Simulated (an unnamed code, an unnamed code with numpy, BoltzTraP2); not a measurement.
## CdS (Greenockite): |S| of holes against n = N_ionised, fitted and tested on a withheld row

The database entry behind the starting cell differs from later determinations by our own check (about 0.35 % long), so it need not match the best structure at ambient conditions.

System: CdS (Greenockite), 2 Cd and 2 S in the cell, space group P6_3mc. Cell as run: a = 4.150, b = 4.150, c = 6.737 Å, angles 90.0, 90.0, 120.0°, 4 atoms. From the study “CdS (Greenockite): polar coupling, polarons and model mobilities”.

Method: DFT PBE, scalar-relativistic, plane waves, PAW (unnamed code). Settings shared by all rows: cutoff 420 eV. The relaxation-time mobilities include in-scattering, computed again from the inputs after a first pass without it. The continuum model cannot tell whether a carrier traps itself on a few atoms, as holes do in many halides and oxides. Two models stand side by side: the polaron model dresses the carrier and counts polar modes alone, while the relaxation-time model keeps the bare mass and adds acoustic and impurity scattering, so their mobilities need not agree. Hellwarth's formula also reads low where kT is well under the phonon energy, by about 3kT/2ħω. These are closed-form models on parabolic, isotropic bands, good for trends.

Parabolic valleys; elastic rates added, polar scattering with in-scattering (Rode's ladder).

Results; the value marked ? is withheld:

```csv
n = N_ionised (cm⁻³),|S| of holes (μV/K)
1.000e15,1143
1.000e16,946
1.000e17,751
1.000e18,?
1.000e19,384
1.000e20,196
```

**Question.** Fit the rows given and predict the |S| of holes at n = N_ionised = 1.000e18 cm⁻³.

**Law.** For a non-degenerate semiconductor the Seebeck coefficient moves by (k/e) ln 10 = 198 μV/K for each decade of carriers, a straight line in log10 n. Only rows with |S| over 200 μV/K (a picked bound, near the onset of degeneracy) and past any maximum of |S| are used. In symbols, S = c0 + c1 log10 n, with |S| of holes in μV/K.

**Fit.** Least squares on 4 rows: the means are 16.75 for log10 n and 806 for the value; the sums about the means are Sxx = 8.75 and Sxy = -1658. So c1 = Sxy/Sxx = -189.49 and c0 = 806 − c1 × 16.75 = 3979.89.

```csv
n = N_ionised (cm⁻³),log10 n,computed,fit,computed − fit
1.000e15,15,1143,1137.5,5.5
1.000e16,16,946,948.0,-2.0
1.000e17,17,751,758.6,-7.6
1.000e19,19,384,379.6,4.4
```

The slope is -189 μV/K a decade, 96 % of the non-degenerate 198.

**Prediction.** At n = N_ionised = 1.000e18 cm⁻³, log10 n = 18, so the law predicts 569.1 μV/K. The computed value is 565 μV/K, 4.1 below the prediction (0.7 % of it). The row lies between fitted rows, so this is an interpolation. The miss is smaller than the rms residual of the fit, 5.3.

Wall times in the study that this comes from, which may hold more runs than are used here (CdS, 4 atoms), all on 2 threads of Intel Xeon Platinum 8488C (Sapphire Rapids), shared host:

| program | run | level | k-mesh | cutoff | dense mesh | runs | wall time |
| --- | --- | --- | --- | --- | --- | --- | --- |
| unnamed code | SCF | PBE | 6×6×4 | 420 eV | – | 1 | 1.7 s |
| unnamed code | relaxation of atoms | PBE | 9×9×4 | 420 eV | – | 1 | 11 s |
| unnamed code | SCF, dense-mesh levels and bands, from a saved state | PBE | 9×9×4 | 420 eV | 18×18×10 | 1 | 23 s |
| unnamed code | SCF and states at listed k-points, from a saved state | PBE | 9×9×4 | 420 eV | – | 1 | 11 s |
| BoltzTraP2 | BoltzTraP2 interpolation and integration | PBE | – | – | 18×18×10 | 1 | 6.4 s |
| unnamed code | relaxation of atoms and states at listed k-points | PBE | 6×6×4 | 420 eV | – | 6 | 3.6 to 10 s each |
| unnamed code | DFPT phonons | PBE | 9×9×4 | 420 eV | – | 1 | 2 min |
| unnamed code | SCF | PBE, spin-orbit | 9×9×4 | 420 eV | – | 1 | 19 s |
| unnamed code | SCF, dense-mesh levels and bands, from a saved state | PBE, spin-orbit | 9×9×4 | 420 eV | 18×18×8 | 1 | 2 min |
| unnamed code | SCF and states at listed k-points, from a saved state | PBE, spin-orbit | 9×9×4 | 420 eV | – | 1 | 68 s |
| BoltzTraP2 | BoltzTraP2 interpolation and integration | PBE, spin-orbit | – | – | 18×18×8 | 1 | 4.7 s |

[Launcher and loader lines and one remark on files are left out of these logs.]

[Logs are printed without paths, hosts, clocks, repeated set-up lines and the standing remarks that a program may print on its own settings, such as how far it seeks lower states.]

[Hosts, paths, dates, database ids (printed as entryN), source tags and the programs' standing remarks are cut or masked in the printed files.]
